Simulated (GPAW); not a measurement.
Planning a run of GPAW 26.7.0 on TlBiS2 (R-3m). The input:

```python
import json
import numpy as np
from gpaw.mpi import world
from ase import Atoms
from gpaw import GPAW, PW, FermiDirac

atoms = Atoms(['Tl', 'Bi', 'S', 'S'],
    cell=[[2.0520500000, 1.1847516199, 7.2906666667],
      [-2.0520500000, 1.1847516199, 7.2906666667],
      [0.0000000000, -2.3695032398, 7.2906666667]],
    scaled_positions=[[0.5000000000, 0.5000000000, 0.5000000000],
      [0.0000000000, 0.0000000000, 0.0000000000],
      [0.2624000000, 0.2624000000, 0.2624000000],
      [0.7376000000, 0.7376000000, 0.7376000000]],
    pbc=(True, True, True))
calc = GPAW(mode=PW(450),
    xc='LDA',
    kpts={'size': (6, 6, 6), 'gamma': True},
    occupations=FermiDirac(0.001),
    nbands=-8,
    convergence={'density': 1e-6, 'bands': -3},
    maxiter=100,
    txt='gs.txt')
atoms.calc = calc
res = {'energy': atoms.get_potential_energy()}
kpts = calc.get_ibz_k_points()
res['kpts'] = kpts
res['eigenvalues'] = [calc.get_eigenvalues(kpt=k) for k in range(len(kpts))]
res['n_electrons'] = calc.get_number_of_electrons()
calc.write('gs.gpw')

if world.rank == 0:
    with open('result.json', 'w') as f:
        json.dump(res, f, default=lambda x: x.tolist())
```

```sh
mpirun -n 4 gpaw python run.py
```

Estimate wall time and host memory on 4 MPI ranks of Arm Neoverse V1, shared host.

It took 31 s; on shared hardware allow 16 s to 62 s. Peak host memory was 0.98 GiB.

[Paths, hosts, dates, memory and timing lines, banners, echoed tables and standing remarks are left out of the program output.]

[Logs are printed without paths, hosts, clocks, repeated set-up lines and the standing remarks that a program may print on its own settings, such as how far it seeks lower states.]

[Runs of the session that timed out or met a known fault of the program may be left out.]

[Hosts, paths, dates, database ids (printed as entryN), source tags and the programs' standing remarks are cut or masked in the printed files.]
